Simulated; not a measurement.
**Li3BN2 (P2_1/c): relaxation for a chemical potential**

Wanted: Li3BN2 (P2_1/c) at rest, in the settings of the defect cells.

Method: plane-wave PAW DFT, r2SCAN; relaxation of a reference phase for chemical potentials; PAW set soft_1.

## (1) The structure

Symmetry: P2_1/c, No. 14, monoclinic system. Conventional cell: a = 5.095 Å, b = 7.019 Å, c = 6.700 Å, α = 90.00°, β = 112.90°, γ = 90.00°. Nearest to Li lie 4 N at 1.97 to 2.42 Å and 2 B at 2.39 to 2.48 Å and 1 Li at 2.50 Å. Nearest to Li lie 4 N at 2.00 to 2.49 Å and 3 B at 2.40 to 2.63 Å and 4 Li at 2.43 to 2.59 Å. Nearest to Li lie 4 N at 2.06 to 2.17 Å and 4 Li at 2.48 to 2.63 Å and 3 B at 2.60 to 2.74 Å. Nearest to B lie 2 N at 1.33 to 1.34 Å and 8 Li at 2.39 to 2.74 Å. Nearest to N lie 1 B at 1.34 Å and 6 Li at 2.00 to 2.42 Å. Nearest to N lie 1 B at 1.33 Å and 6 Li at 1.97 to 2.49 Å. Farther neighbours and most contacts between anions are not listed.

Structure file:

```
Li B N
1.0
     5.09475    0.00000    0.00000
     0.00000    7.01887    0.00000
    -2.60692    0.00000    6.17226
Li B N
12 4 8
Direct
  0.75017 0.51722 0.50179
  0.24983 0.01722 0.99821
  0.24983 0.48278 0.49821
  0.75017 0.98278 0.00179
  0.74841 0.98769 0.62358
  0.25159 0.48769 0.87642
  0.25159 0.01231 0.37642
  0.74841 0.51231 0.12358
  0.25691 0.79115 0.68717
  0.74309 0.29115 0.81283
  0.74309 0.20885 0.31283
  0.25691 0.70885 0.18717
  0.78518 0.67998 0.82385
  0.21482 0.17998 0.67615
  0.21482 0.32002 0.17615
  0.78518 0.82002 0.32385
  0.56487 0.56118 0.78122
  0.43513 0.06118 0.71878
  0.43513 0.43882 0.21878
  0.56487 0.93882 0.28122
  0.00712 0.79632 0.86609
  0.99288 0.29632 0.63391
  0.99288 0.20368 0.13391
  0.00712 0.70368 0.36609
```

## (2) Reference phase

Cell and atoms are relaxed together, until forces and stress fall under their thresholds.

r2scan/input.yaml

```yaml
crystal:
  lattice:
    - [5.0947515, 0.0, 0.0]
    - [0.0, 7.0188675, 0.0]
    - [-2.6069197, 0.0, 6.1722606]
  atoms:
    - { symbol: Li, position: [0.75016629, 0.51722179, 0.50178693] }
    - { symbol: Li, position: [0.24983371, 0.01722179, 0.99821307] }
    - { symbol: Li, position: [0.24983371, 0.48277821, 0.49821307] }
    - { symbol: Li, position: [0.75016629, 0.98277821, 0.00178693] }
    - { symbol: Li, position: [0.74841386, 0.98768978, 0.62358229] }
    - { symbol: Li, position: [0.25158614, 0.48768978, 0.87641771] }
    - { symbol: Li, position: [0.25158614, 0.01231022, 0.37641771] }
    - { symbol: Li, position: [0.74841386, 0.51231022, 0.12358229] }
    - { symbol: Li, position: [0.25690826, 0.79115032, 0.68716551] }
    - { symbol: Li, position: [0.74309174, 0.29115032, 0.81283449] }
    - { symbol: Li, position: [0.74309174, 0.20884968, 0.31283449] }
    - { symbol: Li, position: [0.25690826, 0.70884968, 0.18716551] }
    - { symbol: B, position: [0.78518173, 0.67997908, 0.82384804] }
    - { symbol: B, position: [0.21481827, 0.17997908, 0.67615196] }
    - { symbol: B, position: [0.21481827, 0.32002092, 0.17615196] }
    - { symbol: B, position: [0.78518173, 0.82002092, 0.32384804] }
    - { symbol: "N", position: [0.56487067, 0.56117553, 0.78122045] }
    - { symbol: "N", position: [0.43512933, 0.06117553, 0.71877955] }
    - { symbol: "N", position: [0.43512933, 0.43882447, 0.21877955] }
    - { symbol: "N", position: [0.56487067, 0.93882447, 0.28122045] }
    - { symbol: "N", position: [0.00711538, 0.79631598, 0.86609163] }
    - { symbol: "N", position: [0.99288462, 0.29631598, 0.63390837] }
    - { symbol: "N", position: [0.99288462, 0.20368402, 0.13390837] }
    - { symbol: "N", position: [0.00711538, 0.70368402, 0.36609163] }
basis:
  ecutwfc: 500
  xc_grid: 2
hamiltonian:
  xc: r2scan
  pseudopotentials: { kind: paw, paw: { folder: soft_1 } }
kpoints:
  mp_grid: { grid: [6, 4, 5] }
scf:
  occupations: { method: fermi_dirac, width: 0.01 }
  max_iter: 150
output:
  forces: true
  stress: true
relax:
  f_tol: 0.01
  max_steps: 60
  cell: {}
checkpoint:
  write: "../r2scan.run"
  compress: false
  write_wavefunctions: false
  write_every: 100000
```

Launch:

```sh
> dft run input.yaml --threads 4 --pin off --max-ram 6594MiB --backend cpu --events-out ev --progress --plain --runs-dir out
```

Numbers of over 12 decimals in the logs are rounded to 6 here.

What it wrote:

```text
[... repeated set-up lines and file paths are left out, and long positions are rounded to six places ...]
Engine: dft, aarch64-unknown-linux-gnu
Pseudopotentials: kind: paw
Pseudopotential: Li, paw, valence charge 3, recommended cutoff 500 eV (meta_gga), soft_1/Li.paw
Pseudopotential: B, paw, valence charge 3, recommended cutoff 500 eV (meta_gga), soft_1/B.paw
Pseudopotential: N, paw, valence charge 5, recommended cutoff 500 eV (meta_gga), soft_1/N.paw
Functional definition: r2SCAN
  parameter k0 = 0.174
  parameter k1 = 0.065
  parameter a1 = 4.9479
  exchange = r2scan_x(k0 = k0, k1 = k1, a1 = a1)
  correlation = r2scan_c
Crystal: 24 atoms, lattice volume = 220.716 Å³
Basis set: ecut = 500 eV, 5615 PW (Γ), exchange–correlation on 80×108×100 points (8 copies of the dense FFT grid, shifted against one another)
Bands: 68, of which v1, the nominal top of the filled ones, is band 44 counted from 1 (43 counted from 0)
Symmetry: 4 space group operations
Space group: P21/c (ITA 14), of the structure as read, at distance tolerance 6.0e-5 Å
k-points: 48 of 120
Non-local potential: Li, projectors of the file, l = 0: 3, l = 1: 2, l = 2: 1
Non-local potential: B, projectors of the file, l = 0: 2, l = 1: 2, l = 2: 1
Non-local potential: N, projectors of the file, l = 0: 2, l = 1: 2, l = 2: 1
PAW form: soft (Blöchl's): semilocal exchange-correlation on the pseudo side does not see the compensation charge
PAW frozen core: B, regenerated for the run's functional (the file was generated under x = pbe(κ = 0.804, μ = 0.219515), c = pbe(β = 0.066725))
PAW frozen core: N, regenerated for the run's functional (the file was generated under x = pbe(κ = 0.804, μ = 0.219515), c = pbe(β = 0.066725))
PAW one-centre angular grid: Li, 302 points (default); XC on 295 of its mesh's 2161 points in the sphere
PAW one-centre angular grid: B, 302 points (default); XC on 223 of its mesh's 2233 points in the sphere
PAW one-centre angular grid: N, 302 points (default); XC on 160 Gauss nodes
Initial density: superposition of atomic densities (chi_scale 0.1, normalization cell, long waves kept (reshape's long-wave potential 0.01 eV rms))
Initial wavefunctions: pseudopotential atomic-orbital guess
Functional: x = r2scan, c = r2scan; τ floored in thin density (d = 2e-4 eV/Å³)
SCF iter   1: F=—  HF=-6191.829111 eV  |F-HF|=—  |Δ(HF+E_count)|=         —  Δρ=9.02e-2  dr2=2.13e1  dr2_τ=3.42e0  ethr=3.10e-3  ⟨swp⟩=6.0  Hψ=14599  notcnv=0  defer=389
preconditioner: auto → Resta (q_TF=auto, 2.341 Å⁻¹)  ε∞=2.9  [insulator: Δε(μ)=4.779 eV  Ē_g=14.690 eV  σ=0.010 eV  W_gap=1.00  n_scr=52 (ndim 8)  ℏωp=20.0 eV  f_vac=0.000  D(μ)=0.00/eV (n_scr^D=0)  ε∞_Penn≈2.9]
SCF iter   2: F=—  HF=-6188.779942 eV  |F-HF|=—  |Δ(HF+E_count)|=    3.05e0  Δρ=4.14e-2  dr2=2.36e0  dr2_τ=5.30e-1  ethr=3.10e-3  ⟨swp⟩=3.0  Hψ=5964  notcnv=0  defer=834
SCF iter   3: F=—  HF=-6189.283351 eV  |F-HF|=—  |Δ(HF+E_count)|=   5.03e-1  Δρ=1.76e-2  dr2=6.37e-1  dr2_τ=3.21e-2  ethr=2.68e-3  ⟨swp⟩=2.1  Hψ=2849  notcnv=0  defer=114
automatic band count: iteration 3 solves 53 bands in place of 68: the levels show a gap, and the empty bands left out lie too high to hold charge; the band table lists the bands solved (type scf.n_extra_bands for more)
SCF iter   4: F=—  HF=-6189.368230 eV  |F-HF|=—  |Δ(HF+E_count)|=   8.49e-2  Δρ=2.63e-3  dr2=1.07e-2  dr2_τ=5.51e-4  ethr=7.24e-4  ⟨swp⟩=2.4  Hψ=4116  notcnv=0  defer=114
SCF iter   5: F=—  HF=-6189.376199 eV  |F-HF|=—  |Δ(HF+E_count)|=   7.97e-3  Δρ=6.70e-4  dr2=1.12e-3  dr2_τ=1.12e-4  ethr=1.21e-5  ⟨swp⟩=3.0  Hψ=4246  notcnv=0  defer=114
SCF iter   6: F=—  HF=-6189.376440 eV  |F-HF|=—  |Δ(HF+E_count)|=   2.41e-4  Δρ=5.05e-4  dr2=6.26e-4  dr2_τ=7.87e-5  ethr=1.27e-6  ⟨swp⟩=2.0  Hψ=4284  notcnv=0  defer=114
SCF iter   7: F=—  HF=-6189.376314 eV  |F-HF|=—  |Δ(HF+E_count)|=   1.26e-4  Δρ=6.10e-5  dr2=4.89e-6  dr2_τ=3.98e-7  ethr=7.11e-7  ⟨swp⟩=2.0  Hψ=3608  notcnv=0  defer=114
SCF iter   8: F=—  HF=-6189.376461 eV  |F-HF|=—  |Δ(HF+E_count)|=   1.48e-4  Δρ=9.23e-6  dr2=1.70e-7  dr2_τ=1.20e-8  ethr=5.56e-9  ⟨swp⟩=2.0  Hψ=4063  notcnv=0  defer=114
SCF iter   9: F=-6189.376462 eV  HF=-6189.376462 eV  |F-HF|=3.79e-9  |Δ(HF+E_count)|=   1.25e-7  Δρ=1.57e-6  dr2=3.73e-9  dr2_τ=2.81e-10  ethr=1.14e-10  ⟨swp⟩=4.0  Hψ=8110  notcnv=0
SCF 1 converged in 9 iterations: F = -6189.376462 eV  dr2 = 3.73e-9
  greatest PAW one-centre occupation: 0.999 electrons in one spin orbital (limit 2), on the Li atom at site 11 (counted from 0), in its partial waves of l = 0
relax step   1: F+E_penalty+E_count = -6189.37646157 eV  Δ(F+E_penalty+E_count) = +0.000e0 eV  max|allowed force component| = 3.138e-2 eV/Å  Δτ_max = 0.0000 Å  P = +0.468 GPa  Ω = 220.716 Å³  (9 SCF iters, dr2 threshold 1.00e-7 eV, accepted)
[... the SCF cycles and remarks between the steps are left out from here to the last step ...]
relax step   2: F+E_penalty+E_count = -6189.37915364 eV  Δ(F+E_penalty+E_count) = -2.692e-3 eV  max|allowed force component| = 1.891e-2 eV/Å  Δτ_max = 0.0063 Å  P = +0.236 GPa  Ω = 221.550 Å³  energy of the carried Pulay correction = -1.353e-4 eV  (5 SCF iters, dr2 threshold 7.65e-7 eV, accepted)
relax step   3: F+E_penalty+E_count = -6189.38008103 eV  Δ(F+E_penalty+E_count) = -9.274e-4 eV  max|allowed force component| = 1.102e-2 eV/Å  Δτ_max = 0.0039 Å  P = +0.003 GPa  Ω = 222.387 Å³  energy of the carried Pulay correction = -2.706e-4 eV  (5 SCF iters, dr2 threshold 2.91e-7 eV, accepted)
relax step   4: F+E_penalty+E_count = -6189.38012934 eV  Δ(F+E_penalty+E_count) = -4.831e-5 eV  max|allowed force component| = 5.705e-3 eV/Å  Δτ_max = 0.0012 Å  P = -0.007 GPa  Ω = 222.389 Å³  energy of the carried Pulay correction = -2.710e-4 eV  (6 SCF iters, dr2 threshold 7.60e-9 eV, accepted)
Initial wavefunctions: pseudopotential atomic-orbital guess (no wavefunctions were taken with the density)
iter 1 solved again at ethr=1.98e-8 eV; its pass at ethr=3.10e-3 eV (dr2=1.75e-5 eV) is discarded
SCF iter   1: F=—  HF=-6189.379988 eV  |F-HF|=—  |Δ(HF+E_count)|=         —  Δρ=1.17e-4  dr2=5.56e-7  dr2_τ=9.28e-8  ethr=1.98e-8  ⟨swp⟩=8.3  Hψ=26408  notcnv=0  defer=3
SCF iter   2: F=—  HF=-6189.380347 eV  |F-HF|=—  |Δ(HF+E_count)|=   3.60e-4  Δρ=5.89e-5  dr2=1.40e-7  dr2_τ=2.49e-6  ethr=6.31e-10  ⟨swp⟩=2.1  Hψ=5438  notcnv=0  defer=1
SCF iter   3: F=—  HF=-6189.380398 eV  |F-HF|=—  |Δ(HF+E_count)|=   5.09e-5  Δρ=2.99e-6  dr2=6.86e-9  dr2_τ=5.83e-9  ethr=1.60e-10  ⟨swp⟩=2.0  Hψ=5346  notcnv=0  defer=1
SCF iter   4: F=—  HF=-6189.380398 eV  |F-HF|=—  |Δ(HF+E_count)|=   9.07e-8  Δρ=5.50e-7  dr2=3.67e-10  dr2_τ=1.12e-10  ethr=7.79e-12  ⟨swp⟩=2.0  Hψ=4739  notcnv=0  defer=1
SCF iter   5: F=-6189.380398 eV  HF=-6189.380398 eV  |F-HF|=8.73e-11  |Δ(HF+E_count)|=   1.64e-9  Δρ=2.08e-7  dr2=7.94e-11  dr2_τ=6.67e-12  ethr=1.00e-12  ⟨swp⟩=4.0  Hψ=8812  notcnv=0
SCF 5 converged in 5 iterations: F = -6189.380398 eV  dr2 = 7.94e-11
relax step   5: F+E_penalty+E_count = -6189.38039806 eV  Δ(F+E_penalty+E_count) = -2.687e-4 eV  max|allowed force component| = 5.702e-3 eV/Å  Δτ_max = 0.0000 Å  P = -0.007 GPa  Ω = 222.389 Å³  stress off target by 8.65e-3 GPa  SCF on the basis re-selected at this cell (its energy is not comparable with the rows above)  (5 SCF iters)
basis re-selected at this cell: Δ(F+E_penalty+E_count) = -2.687e-4 eV, ΔP = -0.001 GPa vs the last step (what re-selecting the basis moved, of the pressure what is left beyond the Pulay correction that the steps carried, after the strain that the cell walked [...]
SCF converged after 5 iterations
Free energy (F): -6189.380398 eV
Harris-Foulkes:  -6189.380398 eV  (|F-HF|=8.73e-11)
Internal energy: -6189.380398 eV  (E = F + TS)
E sigma→0 (E₀):  -6189.380398 eV
Fermi energy:    5.422108 eV
--- Per-component energies (eV) ---
  E_band       = -1147.785051
  E_kinetic    = 1438.666472
  E_local      = -3408.874687  (includes V_loc(G=0)·N_el)
  E_nonlocal   = 79.792076
  E_hartree    = 1053.445812
  E_xc         = -709.333152
  E_vxc        = -993.045955  (∫ρ·V_xc dr)
  E_paw        = -1656.187812  (= ΣΔE_a)
  E_vpaw       = -429.691841  (= ΣTr[D̂ρ^β])
  E_aug_tail   = 0.001613  (compensation charges beyond the density's cutoff)
  E_vtau       = 58.475579  (kinetic-family band-sum trace: ∫τ·v_τ [+ j·A + Jᵃ·Aᵃ] dr)
  E_ewald      = -2986.580432
  E_core_change = -0.310287  (= ΣΔE_core)
  E_smearing   = -0.000000  (= −TS)
  E_closure    = 0.000000  (closes the sum)
  Σ components = -6189.380398   (vs F -6189.380398, Δ=0.00e0)
--- Forces (eV/Å), atoms counted from 1 ---
  atom   1  Li     0.00068185     0.00058856    -0.00029329
  atom   2  Li    -0.00068185     0.00058856     0.00029329
  atom   3  Li    -0.00068185    -0.00058856     0.00029329
  atom   4  Li     0.00068185    -0.00058856    -0.00029329
  atom   5  Li     0.00011313    -0.00116560     0.00094136
  atom   6  Li    -0.00011313    -0.00116560    -0.00094136
  atom   7  Li    -0.00011313     0.00116560    -0.00094136
  atom   8  Li     0.00011313     0.00116560     0.00094136
  atom   9  Li     0.00095185     0.00014946     0.00047010
  atom  10  Li    -0.00095185     0.00014946    -0.00047010
  atom  11  Li    -0.00095185    -0.00014946    -0.00047010
  atom  12  Li     0.00095185    -0.00014946     0.00047010
  atom  13  B      0.00196561    -0.00570200    -0.00062028
  atom  14  B     -0.00196561    -0.00570200     0.00062028
  atom  15  B     -0.00196561     0.00570200     0.00062028
  atom  16  B      0.00196561     0.00570200    -0.00062028
  atom  17  N     -0.00158653     0.00173043     0.00016704
  atom  18  N      0.00158653     0.00173043    -0.00016704
  atom  19  N      0.00158653    -0.00173043    -0.00016704
  atom  20  N     -0.00158653    -0.00173043     0.00016704
  atom  21  N     -0.00214272     0.00391187     0.00104862
  atom  22  N      0.00214272     0.00391187    -0.00104862
  atom  23  N      0.00214272    -0.00391187    -0.00104862
  atom  24  N     -0.00214272    -0.00391187     0.00104862
  max |Σ_I F_I| component: 2.17e-19 eV/Å
--- Stress (GPa, compression-positive) ---
       -0.006386       0.000000      -0.001729
        0.000000      -0.008655       0.000000
       -0.001611       0.000000      -0.007024
  P = ⅓ Tr σ = -0.0074 GPa (-0.074 kbar)
--- Relaxed structure (4 steps of the walk, 4 accepted, 1 SCFs on fresh bases) ---
  F+E_penalty+E_count = -6189.38039806 eV   max|allowed force component| = 5.702e-3 eV/Å   (the final SCF, on the basis selected at the relaxed cell)
  cell:  # Å, volume = 222.3894 Å³
    - [5.106015, -2.619776655311257e-19, -0.00117984]
    - [-3.609178038069745e-19, 7.033466, 5.098275215884595e-18]
    - [-2.614113, 4.617378369913111e-18, 6.193055]
  atoms:
    - { symbol: Li, position: [0.750311, 0.516710, 0.501211] }
    - { symbol: Li, position: [0.249689, 0.016710, 0.998789] }
    - { symbol: Li, position: [0.249689, 0.483290, 0.498789] }
    - { symbol: Li, position: [0.750311, 0.983290, 0.001211] }
    - { symbol: Li, position: [0.748852, 0.987814, 0.624590] }
    - { symbol: Li, position: [0.251148, 0.487814, 0.875410] }
    - { symbol: Li, position: [0.251148, 0.012186, 0.375410] }
    - { symbol: Li, position: [0.748852, 0.512186, 0.124590] }
    - { symbol: Li, position: [0.257207, 0.792225, 0.686301] }
    - { symbol: Li, position: [0.742793, 0.292225, 0.813699] }
    - { symbol: Li, position: [0.742793, 0.207775, 0.313699] }
    - { symbol: Li, position: [0.257207, 0.707775, 0.186301] }
    - { symbol: B, position: [0.785024, 0.680365, 0.823848] }
    - { symbol: B, position: [0.214976, 0.180365, 0.676152] }
    - { symbol: B, position: [0.214976, 0.319635, 0.176152] }
    - { symbol: B, position: [0.785024, 0.819635, 0.323848] }
    - { symbol: N, position: [0.565071, 0.561853, 0.781386] }
    - { symbol: N, position: [0.434929, 0.061853, 0.718614] }
    - { symbol: N, position: [0.434929, 0.438147, 0.218614] }
    - { symbol: N, position: [0.565071, 0.938147, 0.281386] }
    - { symbol: N, position: [0.006450, 0.796559, 0.865933] }
    - { symbol: N, position: [0.993550, 0.296559, 0.634067] }
    - { symbol: N, position: [0.993550, 0.203441, 0.134067] }
    - { symbol: N, position: [0.006450, 0.703441, 0.365933] }
```

It took 92 s on 4 threads of Arm Neoverse V2, shared host; peak memory 1.4 GiB; 5.7 min of CPU time.

Step by step:

```tsv
step	energy less that of the first step (eV)	largest force component (eV/Å)	pressure (GPa)	volume (Å³)
1	0.0000	0.0314	0.47	220.72
2	-0.0027	0.0189	0.24	221.55
3	-0.0036	0.0110	0.00	222.39
4	-0.0037	0.0057	-0.01	222.39
5*	-0.0039	0.0057	-0.01	222.39
```

Relaxation steps marked * repeat the geometry before them on a plane-wave basis chosen anew for their cell, so energy and pressure can jump there.

The run keeps the 4 symmetry operations that it works with, so distortions that break them were not tested.

```tsv
cell as run	before	after	change
a (Å)	5.095	5.106	+0.2 %
b (Å)	7.019	7.033	+0.2 %
c (Å)	6.700	6.722	+0.3 %
volume (Å³/atom)	9.20	9.27	+0.8 %
```

The atoms that moved most (Å, as changes of fractional coordinates times the final cell):

```tsv
atom	dx	dy	dz	length
Li11	-0.004	-0.008	0.005	0.010
Li12	0.004	-0.008	-0.005	0.010
Li9	0.004	0.008	-0.005	0.010
Li10	-0.004	0.008	0.005	0.010
Li7	0.000	-0.001	-0.006	0.006
Li5	0.000	0.001	0.006	0.006
Li8	0.000	-0.001	0.006	0.006
Li6	0.000	0.001	-0.006	0.006
```

Final coordinates:

```
Li B N
1.0
     5.10602    0.00000   -0.00118
     0.00000    7.03347    0.00000
    -2.61411    0.00000    6.19306
Li B N
12 4 8
Direct
  0.75031 0.51671 0.50121
  0.24969 0.01671 0.99879
  0.24969 0.48329 0.49879
  0.75031 0.98329 0.00121
  0.74885 0.98781 0.62459
  0.25115 0.48781 0.87541
  0.25115 0.01219 0.37541
  0.74885 0.51219 0.12459
  0.25721 0.79222 0.68630
  0.74279 0.29222 0.81370
  0.74279 0.20778 0.31370
  0.25721 0.70778 0.18630
  0.78502 0.68036 0.82385
  0.21498 0.18036 0.67615
  0.21498 0.31964 0.17615
  0.78502 0.81964 0.32385
  0.56507 0.56185 0.78139
  0.43493 0.06185 0.71861
  0.43493 0.43815 0.21861
  0.56507 0.93815 0.28139
  0.00645 0.79656 0.86593
  0.99355 0.29656 0.63407
  0.99355 0.20344 0.13407
  0.00645 0.70344 0.36593
```

Numbers from this step:

| Property | Result |
| --- | --- |
| energy per atom on the program's zero | -257.8908 eV |

The cell grew by 0.8 % in volume. From the first step to the last the energy fell by 0.004 eV, across changes of basis, and the largest move was 0.010 Å (Li11 and 3 other atoms alike).

## (3) What came out

```json
{"formation energy from Li (bcc), B (alpha-rhombohedral (B12)) and N (N2 molecule)": "-0.961 eV/atom", "volume per atom, start and end": "9.20 and 9.27 Å³", "cell vectors at the end, lengths": "5.106, 7.033, 6.722 Å"}
```

**Reading.** The cell grew by 0.8 % in volume. From the first step to the last the energy fell by 0.004 eV, across changes of basis, and the largest move was 0.010 Å (Li11 and 3 other atoms alike). The energy per atom is on the program's own zero and has a meaning only in differences between runs alike.

[Logs are printed without paths, hosts, clocks, repeated set-up lines and the standing remarks that a program may print on its own settings, such as how far it seeks lower states.]

[Elemental Th, Pa, Ac and Ra were run at their measured lattice, without relaxation.]

[Hosts, paths, dates, database ids (printed as entryN), source tags and the programs' standing remarks are cut or masked in the printed files.]
